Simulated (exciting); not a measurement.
Consider ZrPbO3, space group Pm-3m.

```xyz
5
Lattice="4.2089 0.0000 0.0000 0.0000 4.2089 0.0000 0.0000 0.0000 4.2089" Properties=species:S:1:pos:R:3 pbc="T T T"
Pb    2.1045    2.1045    2.1045
Zr    0.0000    0.0000    0.0000
O     0.0000    2.1045    0.0000
O     0.0000    0.0000    2.1045
O     2.1045    0.0000    0.0000
```

Absorber: atom 2, with 6 O at 2.10 Å (octahedral, site symmetry m-3m). Method: exciting, all-electron LAPW+lo, LDA, exchange and screened direct term (singlet BSE), 3×3×3 shifted k points, 32 conduction bands, |G+q| up to 3 bohr⁻¹ (2 in the exchange term), full RPA screening with nempty = 58, Lorentzian half width 0.79 eV.

**Question.** What does the Zr L₃ spectrum look like, and is there a bound core exciton?

Bound core exciton? Yes on this mesh: the first bright state (over 5 % of the brightest) lies at -1.16 eV from the Kohn–Sham onset and at -1.37 eV from the lowest bare transition of its own mesh. Maxima (height): -1.2 eV (1.00) and 2.1 eV (0.81).

Energy from the Kohn–Sham onset, core level to the lowest empty state found on the meshes used; Im ε in relative units:

```csv
E (eV),Im ε
-7.0,0.02
-6.5,0.03
-6.0,0.03
-5.5,0.04
-5.0,0.05
-4.5,0.06
-4.0,0.08
-3.5,0.11
-3.0,0.17
-2.5,0.27
-2.0,0.47
-1.5,0.83
-1.0,0.97
-0.5,0.65
0.0,0.42
0.5,0.35
1.0,0.40
1.5,0.58
2.0,0.80
2.5,0.67
3.0,0.40
3.5,0.24
4.0,0.16
4.5,0.12
5.0,0.10
5.5,0.09
6.0,0.09
6.5,0.08
7.0,0.07
7.5,0.07
8.0,0.06
8.5,0.06
9.0,0.06
9.5,0.05
10.0,0.05
10.5,0.05
11.0,0.06
11.5,0.07
12.0,0.07
12.5,0.08
13.0,0.08
13.5,0.08
14.0,0.08
14.5,0.08
15.0,0.08
15.5,0.07
16.0,0.07
16.5,0.06
17.0,0.06
17.5,0.06
18.0,0.06
18.5,0.05
19.0,0.05
19.5,0.05
20.0,0.05
20.5,0.04
21.0,0.05
```

With 27 k points the binding energies are rough, and fine structure above the first lines is partly noise of the mesh. The kernel cutoff is low for a compact core orbital, so the effect of exchange is a lower bound. The zero comes from the unshifted 4×4×4 ground-state mesh; it is exact only where the band minimum lies on that mesh. The conduction states carry no spin here, so the exchange coupling to the spinor core hole is only partly held. This core level is treated alone, with no coupling to its spin–orbit partner. The Kohn–Sham onset, 2167 eV, is no photon energy (tabulated edge of the element: 2223 eV): the scale needs a rigid shift. No quasiparticle correction widens the gap or stretches the bands. Vibrations and energy-dependent lifetimes are left out. The structure is a Materials Project entry, computed there, and may be a hypothetical form.

Wall times in the study that this comes from, which may hold more runs than are used here (exciting, LDA, LAPW, ZrPbO3, 5 atoms), on shared hosts:

| run | k-mesh | empty bands | hardware | runs | wall time |
| --- | --- | --- | --- | --- | --- |
| SCF | 4×4×4 | – | 2 MPI ranks of Arm Neoverse V1 | 2 | 93 s to 1.7 min each |
| core-level BSE | 3×3×3 | 32 | 2 MPI ranks of Arm Neoverse V1 | 1 | 16 min |
| independent-particle core spectrum, from stored matrix elements | 3×3×3 | 32 | 2 threads of Arm Neoverse V1 | 1 | 3 s |
| core-level BSE without the direct term, from stored matrix elements | 3×3×3 | 32 | 2 threads of Arm Neoverse V1 | 1 | 42 s |
| core-level BSE without exchange, from stored matrix elements | 3×3×3 | 32 | 2 threads of Arm Neoverse V1 | 1 | 42 s |
| SCF (altered settings) | 4×4×4 | – | 2 MPI ranks of Arm Neoverse V1 | 1 | 40 s |
| core-level BSE (altered settings) | 3×3×3 | 32 | 2 MPI ranks of Arm Neoverse V1 | 1 | 14 min |

Each time is that of one step. Some steps read the files of earlier runs, which need not all be listed here.

[Banner, clock and machine lines of the logs are left out without a mark of their own.]

[Logs are printed without paths, hosts, clocks, repeated set-up lines and the standing remarks that a program may print on its own settings, such as how far it seeks lower states.]

[Hosts, paths, dates, database ids (printed as entryN), source tags and the programs' standing remarks are cut or masked in the printed files.]
